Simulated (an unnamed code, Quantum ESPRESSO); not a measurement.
## LaP (Fm-3m): faulty phonon inputs

Wanted: the program's answer to mistakes in the inputs for LaP (Fm-3m).

Program: Quantum ESPRESSO 7.5. Level of theory: DFT LDA, scalar-relativistic, plane waves, GBRV ultrasoft pseudopotentials. Results are calculated unless marked as measured.

## Step 1: The structure

The structure is cubic, space group Fm-3m (No. 225). Conventional cell: a = 5.938 Å, b = 5.938 Å, c = 5.938 Å, α = 90.00°, β = 90.00°, γ = 90.00°. La has 6 P at 2.97 Å nearest. Nearest to P lie 6 La at 2.97 Å. Farther neighbours are not listed.

## Step 2: Ground state

Perturbation theory inherits every error of the wavefunctions, so the threshold is set near the limit of the arithmetic. Occupations are smeared.

Input file scf.in:

```
 &control
    calculation='scf',
    prefix='x',
    outdir='./tmp',
    pseudo_dir='./pseudo',
    tprnfor=.true.,
    tstress=.true.,
 /
 &system
    ibrav=2,
    celldm(1)=11.2221378,
    nat=2,
    ntyp=2,
    ecutwfc=40.0,
    ecutrho=240.0,
    occupations='smearing',
    smearing='mv',
    degauss=0.02,
 /
 &electrons
    conv_thr=1.0d-12,
    mixing_beta=0.7,
    electron_maxstep=100,
 /
ATOMIC_SPECIES
 La    138.9055  La.upf
 P      30.9738  P.upf
ATOMIC_POSITIONS crystal
 La     0.000000000   0.000000000   0.000000000
 P      0.500000000   0.500000000   0.500000000
K_POINTS automatic
 10 10 10 0 0 0
```

On the command line:

```
$ OMP_NUM_THREADS=1 mpirun -n 4 pw.x -nk 4 -in scf.in > scf.out
```

What it wrote:

```text
[banners, grids, parts of the stress and lines that vanish by symmetry left out]
Program PWSCF v.7.5
     bravais-lattice index     =            2
     lattice parameter (alat)  =      11.2221  a.u.
[...]
kinetic-energy cutoff     =      40.0000  Ry
     charge density cutoff     =     240.0000  Ry
     scf convergence threshold =      1.0E-12
[...]
Exchange-correlation=  SLA  PZ   NOGX NOGC
                           (   1   1   0   0   0   0   0)
[...]
48 Sym. Ops., with inversion, found
[...]
number of k points=    47  Marzari-Vanderbilt smearing, width (Ry)=  0.0200
[...]
End of self-consistent calculation
[...]
the Fermi energy is     9.3771 ev
!    total energy              =    -118.00212336 Ry
[...]
convergence has been achieved in  30 iterations
[...]
atom    1 type  1   force =    -0.00000000    0.00000000    0.00000000
     atom    2 type  2   force =    -0.00000000   -0.00000000   -0.00000000
     Total force =     0.000000     Total SCF correction =     0.000000
[...]
total   stress  (Ry/bohr**3)                   (kbar)     P=       -0.01
[...]
XML data file, charge density, pseudopotentials, collected wavefunctions

   JOB DONE.
```

The job ended after 17 s (4 MPI ranks of Arm Neoverse V1, shared host; 69 s of CPU time).

Numbers from this step:

```yaml
volume_per_atom: 26.18 Å³
pressure: -0.001 GPa
gap_on_the_k_mesh: 0 eV
```

The cell stands at -0.001 GPa, close enough for phonons.

## Step 3: Linear response at Γ

At q = 0 one unit cell holds all displacements; symmetry groups them into irreducible representations that are solved one by one. With smeared occupations no response to a homogeneous field can be asked.

Input file ph.in:

```
phonons
 &inputph
    prefix='x',
    outdir='./tmp',
    fildyn='g.dyn',
    tr2_ph=1.0d-18,
    alpha_mix(1)=0.4,
    nmix_ph=8,
 /
0.000000000 0.000000000 0.000000000
```

On the command line:

```
$ OMP_NUM_THREADS=1 mpirun -n 4 ph.x -nk 4 -in ph.in > ph.out
```

What it wrote:

```text
[banners, grids, parts of the stress and lines that vanish by symmetry left out]
[banner, memory and clock lines left out]
Program PHONON v.7.5

     ./tmp/x.save/

     IMPORTANT: XC functional enforced from input :
     Exchange-correlation= PZ
                           (   1   1   0   0   0   0   0)
     Any further DFT definition will be discarded
     Please, verify this is what you really want

     G-vector sticks info

     Check: negative core charge=   -0.000001

     negative rho (up, down):  6.523E-02 0.000E+00
     Reading collected, re-writing distributed wavefunctions in ./tmp/

     Number and degeneracy of irreps per q-point
       N         xq(1)         xq(2)         xq(3)   N irreps
       1   0.000000000   0.000000000   0.000000000       2
        3   3

     Calculation of q =    0.0000000   0.0000000   0.0000000

     phonons

     bravais-lattice index     =            2
     lattice parameter (alat)  =      11.2221  a.u.
     unit-cell volume          =     353.3188 (a.u.)^3
     number of atoms/cell      =            2
     number of atomic types    =            2
     kinetic-energy cut-off    =      40.0000  Ry
     charge density cut-off    =     240.0000  Ry
     convergence threshold     =      1.0E-18
     beta                      =       0.4000
     number of iterations used =            8
     Exchange-correlation= PZ
                           (   1   1   0   0   0   0   0)

     celldm(1)=   11.22214  celldm(2)=    0.00000  celldm(3)=    0.00000
     celldm(4)=    0.00000  celldm(5)=    0.00000  celldm(6)=    0.00000

     crystal axes: (cart. coord. in units of alat)
               a(1) = ( -0.5000  0.0000  0.5000 )
               a(2) = (  0.0000  0.5000  0.5000 )
               a(3) = ( -0.5000  0.5000  0.0000 )

     reciprocal axes: (cart. coord. in units 2 pi/alat)
               b(1) = ( -1.0000 -1.0000  1.0000 )
               b(2) = (  1.0000  1.0000  1.0000 )
               b(3) = ( -1.0000  1.0000 -1.0000 )

     Atoms inside the unit cell:

     Cartesian axes

     site n.  atom      mass           positions (alat units)
        1  La    138.9055   tau(    1) = (    0.00000    0.00000    0.00000  )
        2  P      30.9738   tau(    2) = (   -0.50000    0.50000    0.50000  )

     Computing dynamical matrix for
                    q = (   0.0000000   0.0000000   0.0000000 )

     49 Sym.Ops. (with q -> -q+G )

     G cutoff =  765.6014  (  22219 G-vectors)     FFT grid: ( 40, 40, 40)
     G cutoff =  510.4009  (  12039 G-vectors)  smooth grid: ( 32, 32, 32)

     number of k points=    47  Marzari-Vanderbilt smearing, width (Ry)=  0.0200
                       cart. coord. in units 2pi/alat
        k(    1) = (   0.0000000   0.0000000   0.0000000), wk =   0.0020000
        k(    2) = (  -0.1000000   0.1000000  -0.1000000), wk =   0.0160000
        k(    3) = (  -0.2000000   0.2000000  -0.2000000), wk =   0.0160000
        [... further k-points left out ...]

     PseudoPot. # 1 for La read from file:
     ./pseudo/La.upf
     Pseudo is Ultrasoft + core correction, Zval = 11.0
     Using radial grid of  995 points,  8 beta functions with:
                l(1) =   0
                l(2) =   0
                l(3) =   1
                l(4) =   1
                l(5) =   2
                l(6) =   2
                l(7) =   3
                l(8) =   3
     Q(r) pseudized with  8 coefficients,  rinner =    1.700   1.700   1.700
                                                       1.700   1.700   1.700
                                                       1.700

     PseudoPot. # 2 for P  read from file:
     ./pseudo/P.upf
     Pseudo is Ultrasoft + core correction, Zval =  5.0
     Using radial grid of  903 points,  6 beta functions with:
                l(1) =   0
                l(2) =   0
                l(3) =   1
                l(4) =   1
                l(5) =   2
                l(6) =   2
     Q(r) pseudized with  8 coefficients,  rinner =    1.300   1.300   1.300
                                                       1.300   1.300

     Mode symmetry, O_h (m-3m)  point group:

     Atomic displacements:
     There are    2 irreducible representations

     Representation     1      3 modes -  To be done

     Representation     2      3 modes -  To be done

     Alpha used in Ewald sum =   2.4000

     negative rho (up, down):  6.523E-02 0.000E+00

     Representation #   1 modes #   1   2   3

     Self-consistent Calculation
      thresh= 1.000E-02 alpha_mix =  0.400 |ddv_scf|^2 =  1.074E-07
      thresh= 3.277E-05 alpha_mix =  0.400 |ddv_scf|^2 =  4.472E-09
      thresh= 6.687E-06 alpha_mix =  0.400 |ddv_scf|^2 =  5.077E-10
      thresh= 2.253E-06 alpha_mix =  0.400 |ddv_scf|^2 =  1.871E-11
      thresh= 4.326E-07 alpha_mix =  0.400 |ddv_scf|^2 =  1.270E-13
      thresh= 3.563E-08 alpha_mix =  0.400 |ddv_scf|^2 =  1.792E-14
      thresh= 1.339E-08 alpha_mix =  0.400 |ddv_scf|^2 =  8.354E-17
      thresh= 9.140E-10 alpha_mix =  0.400 |ddv_scf|^2 =  3.711E-19

     End of self-consistent calculation

     Convergence has been achieved

     Representation #   2 modes #   4   5   6

     Self-consistent Calculation
      thresh= 1.000E-02 alpha_mix =  0.400 |ddv_scf|^2 =  4.759E-07
      thresh= 6.898E-05 alpha_mix =  0.400 |ddv_scf|^2 =  2.906E-08
      thresh= 1.705E-05 alpha_mix =  0.400 |ddv_scf|^2 =  4.257E-09
      thresh= 6.525E-06 alpha_mix =  0.400 |ddv_scf|^2 =  1.008E-10
      thresh= 1.004E-06 alpha_mix =  0.400 |ddv_scf|^2 =  1.225E-12
      thresh= 1.107E-07 alpha_mix =  0.400 |ddv_scf|^2 =  1.002E-13
      thresh= 3.166E-08 alpha_mix =  0.400 |ddv_scf|^2 =  3.934E-16
      thresh= 1.983E-09 alpha_mix =  0.400 |ddv_scf|^2 =  2.336E-18
      thresh= 1.528E-10 alpha_mix =  0.400 |ddv_scf|^2 =  3.843E-19

     End of self-consistent calculation

     Convergence has been achieved

     Number of q in the star =    1
     List of q in the star:
          1   0.000000000   0.000000000   0.000000000

     Diagonalizing the dynamical matrix

     q = (    0.000000000   0.000000000   0.000000000 )

 **************************************************************************
     freq (    1) =      -0.160277 [THz] =      -5.346263 [cm-1]
     freq (    2) =      -0.160277 [THz] =      -5.346263 [cm-1]
     freq (    3) =      -0.160277 [THz] =      -5.346263 [cm-1]
     freq (    4) =       4.914604 [THz] =     163.933536 [cm-1]
     freq (    5) =       4.914604 [THz] =     163.933536 [cm-1]
     freq (    6) =       4.914604 [THz] =     163.933536 [cm-1]
 **************************************************************************

     Mode symmetry, O_h (m-3m)  point group:

     freq (   1-   3) =         -5.3  [cm-1]   --> T_1u G_15  G_4- I
     freq (   4-   6) =        163.9  [cm-1]   --> T_1u G_15  G_4- I
```

Elapsed: 76 s, on 4 MPI ranks.

Read from the output:

```yaml
largest_acoustic_frequency_at_the_zone_centre_before_the_sum_rule: -5.35 cm⁻¹
highest_optical_zone_centre_mode_no_lo_to_term: 163.9 cm⁻¹
lowest_optical_zone_centre_mode: 163.9 cm⁻¹
```

Optical modes; normalised displacements of the dynamical-matrix file. Modes at Γ, with each element's share of the kinetic energy:

```tsv
mode	frequency (cm⁻¹)	symmetry	La %	P %
1	163.9	T1u	18	82
2	163.9	T1u	18	82
3	163.9	T1u	18	82
```

Displacements in mode 1 (163.9 cm⁻¹), the largest set to 1:
```
La1  0.22 -0.06 -0.14
P2  -1.00  0.27  0.61
```

The acoustic modes at Γ come out as far as 5.3 cm⁻¹ from zero, where they should vanish, a small numerical error.

## Step 4: Linear response at Γ: a prefix that no ground state has

It starts from a fresh copy of the ground state of step 2.

Input file ph.in:

```
phonons
 &inputph
    prefix='y',
    outdir='./tmp',
    fildyn='b.dyn',
    tr2_ph=1.0d-18,
    alpha_mix(1)=0.4,
    nmix_ph=8,
 /
0.000000000 0.000000000 0.000000000
```

What it wrote:

```text
[banner, memory and clock lines left out]
Program PHONON v.7.5

     ./tmp/y.save/
     Message from routine qexsd_readschema :
     xml data file ./tmp/y.save/data-file-schema.xml not found

 %%%%%%%%%%%%%%%%%%%%%%%%%%%%%%%%%%%%%%%%%%%%%%%%%%%%%%%%%%%%%%%%%%%%%%%%%%%%%%
     Error in routine read_xml_file (1):
     fatal error reading xml file
 %%%%%%%%%%%%%%%%%%%%%%%%%%%%%%%%%%%%%%%%%%%%%%%%%%%%%%%%%%%%%%%%%%%%%%%%%%%%%%

     stopping ...
[abort message of the MPI launcher left out]
[abort message of the MPI launcher left out]

```

It took 0.73 s on 4 MPI ranks.

The program refused the input: “Error in routine read_xml_file (1): fatal error reading xml file”.

The fault: a prefix that no ground state has.

prefix and outdir have to be those of the pw.x run.

## Step 5: Self-consistent run for the response: a cutoff far too low

A fault is put into the input on purpose.

scf.in, as its differences from that of step 2:

```diff
@@ -13,4 +13,4 @@
     ntyp=2,
-    ecutwfc=40.0,
-    ecutrho=240.0,
+    ecutwfc=6.0,
+    ecutrho=36.0,
     occupations='smearing',
@@ -20,5 +20,5 @@
  &electrons
-    conv_thr=1.0d-12,
+    conv_thr=1.0d-10,
     mixing_beta=0.7,
-    electron_maxstep=100,
+    electron_maxstep=60,
  /
```

On the command line:

```
$ OMP_NUM_THREADS=1 mpirun -n 4 pw.x -nk 4 -in scf.in > scf.out
```

What it wrote:

```text
[banners, grids, parts of the stress and lines that vanish by symmetry left out]
[banner, memory and clock lines left out]
Program PWSCF v.7.5

[...]
kinetic-energy cutoff     =       6.0000  Ry
     charge density cutoff     =      36.0000  Ry
     scf convergence threshold =      1.0E-10
[...]
Exchange-correlation=  SLA  PZ   NOGX NOGC
                           (   1   1   0   0   0   0   0)
[...]
48 Sym. Ops., with inversion, found
[...]
number of k points=    47  Marzari-Vanderbilt smearing, width (Ry)=  0.0200
[...]
End of self-consistent calculation
[...]
the Fermi energy is    10.1932 ev
!    total energy              =    -117.42219623 Ry
[...]
convergence has been achieved in   9 iterations
[...]
atom    1 type  1   force =    -0.00000000    0.00000000   -0.00000000
     atom    2 type  2   force =     0.00000000    0.00000000    0.00000000
     Total force =     0.000000     Total SCF correction =     0.000000
[...]
total   stress  (Ry/bohr**3)                   (kbar)     P=     -268.63
[...]
XML data file, charge density, pseudopotentials, collected wavefunctions
```

Wall time 1.3 s (4 MPI ranks); 4.9 s of CPU time.

The program raised no error, yet the settings are not those of a careful run.

The fault: a cutoff far too low; the pressure is -26.86 GPa against -0.001 GPa in the sound run.

The basis can't describe the potentials; the cutoff belongs at or above the value recommended for the files.

## Step 6: Linear response at Γ: a cutoff far too low

The response is run on the faulty ground state of the step before.

It starts from a fresh copy of the ground state of step 5.

ph.in, as its differences from that of step 4:

```diff
@@ -2,3 +2,3 @@
  &inputph
-    prefix='y',
+    prefix='x',
     outdir='./tmp',
@@ -8,2 +8,3 @@
     nmix_ph=8,
+    niter_ph=50,
  /
```

On the command line:

```
$ OMP_NUM_THREADS=1 mpirun -n 4 ph.x -nk 4 -in ph.in > ph.out
```

What it wrote:

```text
[banners, grids, parts of the stress and lines that vanish by symmetry left out]
[banner, memory and clock lines left out]
Program PHONON v.7.5

[...]
Exchange-correlation= PZ
                           (   1   1   0   0   0   0   0)
[...]
kinetic-energy cut-off    =       6.0000  Ry
     charge density cut-off    =      36.0000  Ry
     convergence threshold     =      1.0E-18
[...]
Exchange-correlation= PZ
                           (   1   1   0   0   0   0   0)
[...]
q = (   0.0000000   0.0000000   0.0000000 )
     49 Sym.Ops. (with q -> -q+G )
     G cutoff =  114.8402  (   1243 G-vectors)     FFT grid: ( 15, 15, 15)
     G cutoff =   76.5601  (    725 G-vectors)  smooth grid: ( 15, 15, 15)
     number of k points=    47  Marzari-Vanderbilt smearing, width (Ry)=  0.0200
[...]
Mode symmetry, O_h (m-3m)  point group:
[...]
Representation #   1 modes #   1   2   3
[...]
End of self-consistent calculation
     Convergence has been achieved
     Representation #   2 modes #   4   5   6
[...]
End of self-consistent calculation
     Convergence has been achieved
[...]
q = (    0.000000000   0.000000000   0.000000000 )
[...]
freq (    1) =     -20.773817 [THz] =    -692.939957 [cm-1]
     freq (    2) =     -20.773817 [THz] =    -692.939957 [cm-1]
     freq (    3) =     -20.773817 [THz] =    -692.939957 [cm-1]
     freq (    4) =       7.310267 [THz] =     243.844258 [cm-1]
     freq (    5) =       7.310267 [THz] =     243.844258 [cm-1]
     freq (    6) =       7.310267 [THz] =     243.844258 [cm-1]
[...]
Mode symmetry, O_h (m-3m)  point group:
     freq (   1-   3) =       -692.9  [cm-1]   --> T_1u G_15  G_4- I
     freq (   4-   6) =        243.8  [cm-1]   --> T_1u G_15  G_4- I
```

The job ended after 5.9 s (4 MPI ranks).

The program raised no error, yet the settings are not those of a careful run.

The fault: a cutoff far too low; the modes run from -693 to 244 cm⁻¹, where the sound run has -5 to 164 cm⁻¹.

The basis can't describe the potentials; the cutoff belongs at or above the value recommended for the files.

## Step 7: What came out

```
A prefix that no ground state has (ph.x) : refused: Error in routine read_xml_file (1): fatal error reading xml file
A cutoff far too low (pw.x)              : ran to the end; the pressure is -26.86 GPa against -0.001 GPa in the sound run
A cutoff far too low (ph.x)              : ran to the end; the modes run from -693 to 244 cm⁻¹, where the sound run has -5 to 164 cm⁻¹
```

In words: An error message ends the chain for a prefix that no ground state has. It runs on without an error for a cutoff far too low; there the results, not the exit status, have to be read.

[Host names and launcher messages were left out of these logs when they were recorded.]

[Logs are printed without paths, hosts, clocks, repeated set-up lines and the standing remarks that a program may print on its own settings, such as how far it seeks lower states.]

[Hosts, paths, dates, database ids (printed as entryN), source tags and the programs' standing remarks are cut or masked in the printed files.]
